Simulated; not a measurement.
# Quasiparticle gap of Cs2PbI2Cl2 (I4/mmm), part 2 of 2

Aim: the quasiparticle gap of Cs2PbI2Cl2 (I4/mmm), starting from HSE06.

HSE06, then G0W0 on it, plane waves, PAW. Known limits of the many-body steps: finite bands, screening cutoff and k mesh; no spin-orbit coupling in G0W0.

So far. Step 2 (HSE06 levels on the mesh and at listed points): Over mesh and listed points the gap is 3.255 eV, direct, at k = (0.000, 0.000, 0.500).

In doubt: masses and optical values from hybrid runs of this build are listed as unsure (step 3), which bears on the screening that GW takes from such a start.

### 3. The quasiparticle correction

G0W0 replaces the xc potential by a self-energy built once from the orbitals of the start. Levels are corrected in the window of bands that the input names, at points of the mesh.

This step: G0W0 on HSE06, plane waves, PAW; PAW set soft_1.

File input.yaml:

```yaml
crystal:
  lattice:
    - [-2.8838975, 2.8838975, 9.7428095]
    - [2.8838975, -2.8838975, 9.7428095]
    - [2.8838975, 2.8838975, -9.7428095]
  atoms:
    - { symbol: Cs, position: [0.368645, 0.368645, 0.0] }
    - { symbol: Cs, position: [0.631355, 0.631355, 0.0] }
    - { symbol: Pb, position: [0.0, 0.0, 0.0] }
    - { symbol: I, position: [0.166328, 0.166328, 0.0] }
    - { symbol: I, position: [0.833672, 0.833672, 0.0] }
    - { symbol: Cl, position: [0.5, 0.0, 0.5] }
    - { symbol: Cl, position: [0.0, 0.5, 0.5] }
kpoints:
  mp_grid: { grid: [4, 4, 4] }
hamiltonian:
  xc: hse06
  pseudopotentials: { kind: paw, paw: { folder: soft_1 } }
scf:
  occupations: { method: fixed }
gw:
  n_empty_bands: 1090
  ecut_chi: 130.0
  qp_bands: [v2, c2]
  qp_kpoints: band_edges
  screening: { model: contour_deformation }
```

Command:

```console
$ dft run input.yaml --threads 2 --pin off --max-ram 92160MiB --backend cuda --events-out ev --progress --plain --runs-dir out --devices 1 --max-vram 13GiB
```

Numbers of over 12 decimals in the logs are rounded to 6 here.

What it wrote:

```text
GPUs: using 1 of 1 available (devices: 1).
[...]
GPU FFT provider: cuFFT
GPU libraries: cuBLAS 13.8.2, cuFFT 12.4.0, cuSOLVER 12.3.4
Crystal: 7 atoms, lattice volume = 324.119 Å³
Basis set: ecut = 420 eV, 6401 PW (Γ)
Bands: 48, of which v1, the nominal top of the filled ones, is band 40 counted from 1 (39 counted from 0)
Symmetry: 16 space group operations
[...]
k-points: 13 of 64
[...]
GPU buffer pool allocated for 373248 grid points (all kernels)
[...]
SCF iter   1: F=—  HF=-40448.996655 eV  |F-HF|=—  |Δ(HF+E_count)|=         —  Δρ=2.56e-2  dr2=8.37e0  ethr=1.00e-1  ⟨swp⟩=8.4  Hψ=2000  notcnv=0
[...]
SCF iter   6: F=-40445.811654 eV  HF=-40445.811638 eV  |F-HF|=1.64e-5  |Δ(HF+E_count)|=   1.60e-3  Δρ=1.94e-4  dr2=1.02e-4  ethr=2.32e-6  ⟨swp⟩=5.2  Hψ=1925  notcnv=0  defer=2
SCF 1 stopped early in 6 iterations: F = -40445.811654 eV  dr2 = 1.02e-4
[...]
GPU FFT provider: cuFFT
GPU libraries: cuBLAS 13.8.2, cuFFT 12.4.0, cuSOLVER 12.3.4
[...]
GPU buffer pool allocated for 373248 grid points (all kernels)
[...]
Frozen-core exchange: fock
SCF iter   1: F=—  HF=-40470.191315 eV  |F-HF|=—  |Δ(HF+E_count)|=         —  Δρ=2.85e-3  dr2=2.94e-2  ethr=1.27e-6  ⟨swp⟩=10.2  Hψ=3504  notcnv=0
[...]
SCF iter   5: F=-40470.191694 eV  HF=-40470.191696 eV  |F-HF|=1.86e-6  |Δ(HF+E_count)|=   9.01e-5  Δρ=3.05e-5  dr2=3.64e-6  ethr=6.91e-9  ⟨swp⟩=6.4  Hψ=2525  notcnv=0  defer=2
SCF 2 stopped early in 5 iterations: F = -40470.191694 eV  dr2 = 3.64e-6
hybrid outer 1: dexx = +1.164e-2 eV, tail = 3.39e-5 eV
GPU FFT provider: cuFFT
GPU libraries: cuBLAS 13.8.2, cuFFT 12.4.0, cuSOLVER 12.3.4
GPU buffer pool allocated for 373248 grid points (all kernels)
[...]
Frozen-core exchange: fock
SCF iter   1: F=—  HF=-40470.191666 eV  |F-HF|=—  |Δ(HF+E_count)|=         —  Δρ=2.00e-5  dr2=1.48e-6  ethr=2.12e-7  ⟨swp⟩=3.7  Hψ=1462  notcnv=0
[...]
SCF iter   3: F=-40470.191666 eV  HF=-40470.191666 eV  |F-HF|=4.41e-9  |Δ(HF+E_count)|=   2.97e-8  Δρ=3.05e-6  dr2=5.47e-8  ethr=8.62e-11  ⟨swp⟩=3.8  Hψ=1643  notcnv=0
SCF 3 converged in 3 iterations: F = -40470.191666 eV  dr2 = 5.47e-8
[...]
NSCF: frozen V_eff on 13 k-points
Exchange-term sweep: 0 of 13 (spin, k) points
Exchange-term sweep: 1 of 13 (spin, k) points
Exchange-term sweep: 2 of 13 (spin, k) points
Exchange-term sweep: 3 of 13 (spin, k) points
Exchange-term sweep: 4 of 13 (spin, k) points
Exchange-term sweep: 5 of 13 (spin, k) points
Exchange-term sweep: 6 of 13 (spin, k) points
Exchange-term sweep: 7 of 13 (spin, k) points
Exchange-term sweep: 8 of 13 (spin, k) points
Exchange-term sweep: 9 of 13 (spin, k) points
Exchange-term sweep: 10 of 13 (spin, k) points
Exchange-term sweep: 11 of 13 (spin, k) points
Exchange-term sweep: 12 of 13 (spin, k) points
Exchange-term sweep: 13 of 13 (spin, k) points
G₀W₀ screening: q 1/13
[... further progress lines ...]
[...]
Free energy (F): -40470.191667 eV
Frozen-core exchange: fock
[...]
Internal energy: -40470.191667 eV  (E = F + TS)
E sigma→0 (E₀):  -40470.191667 eV
Fermi energy:    2.344139 eV
[...]
--- Band table (eV; the first three rows and the last of 13) ---
  k-point 0: bands = [... 36 lower, 1.4378, 1.5688, 1.6600, 1.6600, 7.1169, 7.4031, 8.0977]
  k-point 1: bands = [... 36 lower, 1.3765, 1.4065, 1.5837, 1.8431, 7.0153, 7.3091, 7.3437]
  k-point 2: bands = [... 36 lower, 1.3175, 1.4884, 1.6281, 2.3441, 5.5992, 5.7034, 6.5999]
  k-point 12: bands = [... 36 lower, 1.4725, 1.6208, 1.6208, 1.8639, 6.9139, 7.7276, 7.8731]
  guard bands above this table: 5 of the run's 48 bands. The solve was not asked for them (output.publish_guard_bands: true or output.eigenvalues: true publishes all)
--- G₀W₀: contour deformation, 6 samples at zero and on the imaginary axis and 2 off it, 64 q-points, 1090 empty bands' worth ---
  eigenvalues of the whole cell's RPA ε∞ on this k-mesh (on a slab, of 1 + 4πα/V) = 2.8383, 2.8383, 2.9434; static W/v taken at q = 0 is 0.351159
  bands read: the sum over 1130 bands ends inside a degenerate multiplet in 2 slots, whose members it reads at an even weight; the widest, k=8: bands 1130 to 1131 (counted from 1) at 1/2 each
  gw.qp_kpoints: band_edges: 10 of 13 stored k-points solved, in 1 pass; an edge of the gap read off the rows below is read off those points alone
    valence top: of the k-points left out ik 1 came nearest to being solved in a further pass, in band 40 (counted from 1, as in the quasiparticle table): it holds the edge there only if its correction is more favourable than any solved in that band by at least 0.501 eV; those differ by 0.218 eV
    conduction bottom: of the k-points left out ik 8 came nearest to being solved in a further pass, in band 41 (counted from 1, as in the quasiparticle table): it holds the edge there only if its correction is more favourable than any solved in that band by at least 1.135 eV; those differ by 0.225 eV
    ik  band        ε_KS         Σx   Σc(E_QP)       V_xc       Z   E_QP_lin       E_QP  E_QP is
     0    39      1.6600   -17.0144     1.5145   -14.5181  0.7976     0.6622     0.6782  root
     0    40      1.6600   -17.0144     1.5145   -14.5181  0.7976     0.6622     0.6782  root
     0    41      7.1169    -3.7394    -2.9594    -6.9357  0.8563     7.3543     7.3537  root
     0    42      7.4031    -8.3896    -3.2194   -12.1039  0.8216     7.9010     7.8981  root
     2    39      1.6281   -17.0813     1.5403   -14.5577  0.7978     0.6289     0.6448  root
     2    40      2.3441   -18.3166     0.8305   -16.7221  0.8105     1.5737     1.5801  root
     2    41      5.5992    -7.3593    -3.1323   -10.9090  0.8333     6.0182     6.0165  root
     2    42      5.7034    -7.7143    -3.1680   -11.3133  0.8310     6.1363     6.1344  root
     4    39      1.5303   -16.9045     1.5578   -14.3594  0.7967     0.5266     0.5430  root
     4    40      2.0636   -17.5014     0.9591   -15.7119  0.8084     1.2246     1.2332  root
     4    41      5.8911    -7.8771    -3.1800   -11.4988  0.8294     6.3348     6.3328  root
     4    42      6.7457    -7.9520    -3.0808   -11.4817  0.8291     7.1968     7.1947  root
     5    39      1.4486   -16.6566     1.5654   -14.0949  0.7955     0.4350     0.4523  root
     5    40      1.9781   -17.3640     1.0394   -15.4719  0.8069     1.1159     1.1254  root
     5    41      6.1433    -8.2049    -3.2225   -11.8878  0.8265     6.6060     6.6037  root
     5    42      6.9105    -8.0564    -3.1146   -11.6324  0.8275     7.3742     7.3719  root
     6    39      1.6063   -16.9629     1.5286   -14.4474  0.7976     0.6033     0.6195  root
     6    40      1.8711   -16.9333     1.0680   -14.9874  0.8061     0.9827     0.9933  root
     6    41      6.8466    -7.7649    -3.0898   -11.2974  0.8297     7.2913     7.2893  root
     6    42      7.2656    -8.2654    -3.3765   -12.1125  0.8163     7.7391     7.7361  root
     7    39      1.5704   -16.9279     1.5352   -14.4046  0.7976     0.5660     0.5824  root
     7    40      2.3426   -18.3102     0.8297   -16.7164  0.8105     1.5721     1.5785  root
     7    41      5.6505    -7.5322    -3.1490   -11.1050  0.8322     6.0761     6.0743  root
     7    42      5.6505    -7.5322    -3.1490   -11.1050  0.8322     6.0761     6.0743  root
     9    39      1.5345   -16.7402     1.5330   -14.2114  0.7968     0.5218     0.5388  root
     9    40      1.8692   -16.9566     1.1036   -14.9714  0.8053     0.9768     0.9876  root
     9    41      6.8977    -7.5696    -3.0874   -11.0818  0.8308     7.3244     7.3225  root
     9    42      7.5034    -8.1946    -3.3865   -12.0418  0.8167     7.9669     7.9640  root
    10    39      1.4487   -16.6579     1.5654   -14.0962  0.7955     0.4352     0.4525  root
    10    40      1.9709   -17.3410     1.0312   -15.4587  0.8070     1.1104     1.1199  root
    10    41      6.1475    -8.2421    -3.2246   -11.9284  0.8262     6.6115     6.6092  root
    10    42      6.9285    -8.1158    -3.1204   -11.6976  0.8269     7.3923     7.3900  root
    11    39      1.6260   -17.0165     1.5308   -14.4995  0.7977     0.6235     0.6397  root
    11    40      1.9030   -16.9233     1.0435   -15.0077  0.8065     1.0206     1.0309  root
    11    41      6.7468    -7.5534    -3.0660   -11.0433  0.8315     7.1725     7.1707  root
    11    42      7.1993    -8.0334    -3.3370   -11.8330  0.8184     7.6647     7.6620  root
    12    39      1.6208   -16.9041     1.5127   -14.3995  0.7977     0.6125     0.6290  root
    12    40      1.8639   -16.9441     1.1151   -14.9487  0.8049     0.9729     0.9837  root
    12    41      6.9139    -7.1313    -3.0504   -10.5636  0.8341     7.2974     7.2958  root
    12    42      7.7276    -2.9583    -2.8391    -6.0988  0.8560     8.0299     8.0290  root
```

Wall time 9.1 min (1 × NVIDIA H100 80GB HBM3 (shared by 6 runs) with 2 threads of AMD EPYC 7R13 (Zen 3), shared host); peak memory 6.9 GiB.

This step gave:

| Quantity | Value |
| --- | --- |
| bands summed | 1130 |
| RPA ε∞ on this mesh (eigenvalues) | 2.838, 2.838, 2.943 |
| plane waves in the screening matrix | 1087 |
| q-points in the mesh | 64 |
| G0W0 gap over the corrected points | 4.436 eV |
| k of the valence top | 0, 0, -0.5 |
| k of the conduction bottom | 0, 0, -0.5 |
| starting gap on the mesh | 3.255 eV |
| Z at the valence top | 0.8105 |
| Z at the conduction bottom | 0.8333 |
| least direct G0W0 gap over the corrected points | 4.436 eV |

Over 10 of 13 irreducible mesh points the G0W0 gap is 4.436 eV, direct, at k = (0.000, 0.000, -0.500). The HSE06 gap of this run on the mesh is 3.255 eV. The two states that bound the G0W0 gap lie that far apart at the start, so the correction of the gap is 4.436 − 3.255 = +1.181 eV.

Labels follow the order of the start: v1 is the top filled band, c1 the lowest empty one; levels that stay degenerate share a row, the window can cut a multiplet, doubted levels are not marked in this list, bands outside the window were not corrected, and the list may be a part of the corrected levels. Levels before and after the correction, in eV, zero at the valence-band top of each column:

```csv
,conduction bottom,valence top
HSE06,3.26,0.00
G0W0,4.44,0.00
```

```csv
,level,occupation,energy (eV)
HSE06,(0 0 -0.5) v2,2,-0.716
HSE06,(0 0 -0.5) v1,2,0.000
HSE06,(0 0 -0.5) c1,0,3.255
HSE06,(0 0 -0.5) c2,0,3.359
G0W0,(0 0 -0.5) v2,2,-0.935
G0W0,(0 0 -0.5) v1,2,0.000
G0W0,(0 0 -0.5) c1,0,4.436
G0W0,(0 0 -0.5) c2,0,4.554
```

The parts of the quasiparticle energy for the two states that bound the G0W0 gap, in eV on the run's own scale (QP = start + Σx + Σc − Vxc, with Σc at the quasiparticle energy):

| edge | k | band | start | Σx | Σc | Vxc | Z | QP |
| --- | --- | --- | --- | --- | --- | --- | --- | --- |
| valence top | (0.000, 0.000, -0.500) | 40 | 2.344 | −18.317 | 0.831 | −16.722 | 0.810 | 1.580 |
| conduction bottom | (0.000, 0.000, -0.500) | 41 | 5.599 | −7.359 | −3.132 | −10.909 | 0.833 | 6.016 |

For a hybrid start, Vxc holds its share of exact exchange.

### 4. The runs together

Each gap is the least one over the points named; times are wall times on shared hosts, not benchmarks. A G0W0 time includes the run's own self-consistent start. Runs with listed points see these and the mesh alone, so an edge that moves elsewhere is missed. Symmetry makes (0.000, 0.000, 0.500) and (0.000, 0.000, -0.500) one point.

| level | mesh | files, cutoff | bands summed, screening | points | gap (eV) | valence top | conduction bottom | least direct gap (eV) | time |
| --- | --- | --- | --- | --- | --- | --- | --- | --- | --- |
| HSE06 | 4×4×4 | soft_1 PAW, 420 eV | - | mesh and listed points | 3.255 | (0.000, 0.000, 0.500) | (0.000, 0.000, 0.500) | 3.255 | 1.7 min |
| G0W0@HSE06 | 4×4×4 | soft_1 PAW, 420 eV | 1130, 130 eV | 10 of 13 irreducible mesh points | 4.436 | (0.000, 0.000, -0.500) | (0.000, 0.000, -0.500) | 4.436 | 9.1 min |

### 5. Outcome

```json
{
 "HSE06 gap over mesh and listed points": "3.255 eV, direct, at k = (0.000, 0.000, 0.500)",
 "G0W0@HSE06 gap over 10 of 13 irreducible mesh points": "4.436 eV, direct, at k = (0.000, 0.000, -0.500)",
 "GW settings": "4×4×4 mesh, 1090 empty bands, screening to 130 eV, PAW set soft_1 files",
 "known limits": "finite bands, screening cutoff and k mesh; no spin-orbit coupling in G0W0"
}
```

Over 10 of 13 irreducible mesh points the G0W0 gap is 4.436 eV, direct, at k = (0.000, 0.000, -0.500). The HSE06 gap of this run on the mesh is 3.255 eV. The two states that bound the G0W0 gap lie that far apart at the start, so the correction of the gap is 4.436 − 3.255 = +1.181 eV. The valence state moves by 1.580 − 2.344 = −0.764 eV and the conduction state by 6.016 − 5.599 = +0.417 eV, on the run's own scale; how far single levels stand from their limit in bands is not shown. Both edges that HSE06 shows over mesh and listed points lie at k points where levels were corrected. Levels at other points were not corrected, so a lower G0W0 gap elsewhere in the zone is not ruled out. No second run with other bands and screening cutoff is shown, so the distance to the basis limit is not known. On another start, G0W0@PBE runs of this series (4×4×4 mesh, soft_1 PAW; not shown as steps) give 3.806 eV with 219 bands and 39 eV, 3.932 eV with 547 bands and 78 eV and 4.046 eV with 1130 bands and 130 eV. G0W0 on other starts in this series, not shown as steps and not all at these settings: 4.046 eV on PBE (4×4×4, soft_1 PAW, 1130 bands, 130 eV). Two runs of this series at another level, not shown as steps, test spin-orbit coupling. PBE+SOC against PBE: 1.656 − 2.518 = −0.862 eV, with the same mesh, set of files (read in its fully relativistic form for the spin-orbit run) and cutoff, and both edges at the same k points. The spin-orbit run sees mesh and listed points alone, so its gap is an upper bound: the coupling can move an edge off these points, and the change over the zone, its sign included where it is small, is not known. What spin-orbit coupling does to the G0W0 levels was not computed, so no sum with the G0W0 gap is formed. The G0W0 runs are scalar-relativistic. No pair of G0W0 runs that differ in the mesh alone is shown (4×4×4 is a supercell whose nearest images lie 23 Å apart), so the error from the mesh is not known here. G0W0 is shown with one set of atomic data (soft_1 PAW), so the error from the files is not known here.

[Paths, hosts, dates, memory and timing lines, banners, echoed tables and standing remarks are left out of the program output.]

[Logs are printed without paths, hosts, clocks, repeated set-up lines and the standing remarks that a program may print on its own settings, such as how far it seeks lower states.]

[Runs of the session that timed out or met a known fault of the program may be left out.]

[Cells called generated may have been cut or substituted from an entry of the Crystallography Open Database or the Materials Project.]

[Hosts, paths, dates, database ids (printed as entryN), source tags and the programs' standing remarks are cut or masked in the printed files.]

[Where an RPA ε∞ is given, it is that of the G0W0 mesh and is not shown converged in it. Names of k-points follow the symmetry that the program found, which can be lower than the space group named. Band edges on a path are those of the sampled points; other points can move an edge, and change direct to indirect where valleys lie close.]

[Hybrid gaps are those of their k-mesh and are not shown converged in it.]
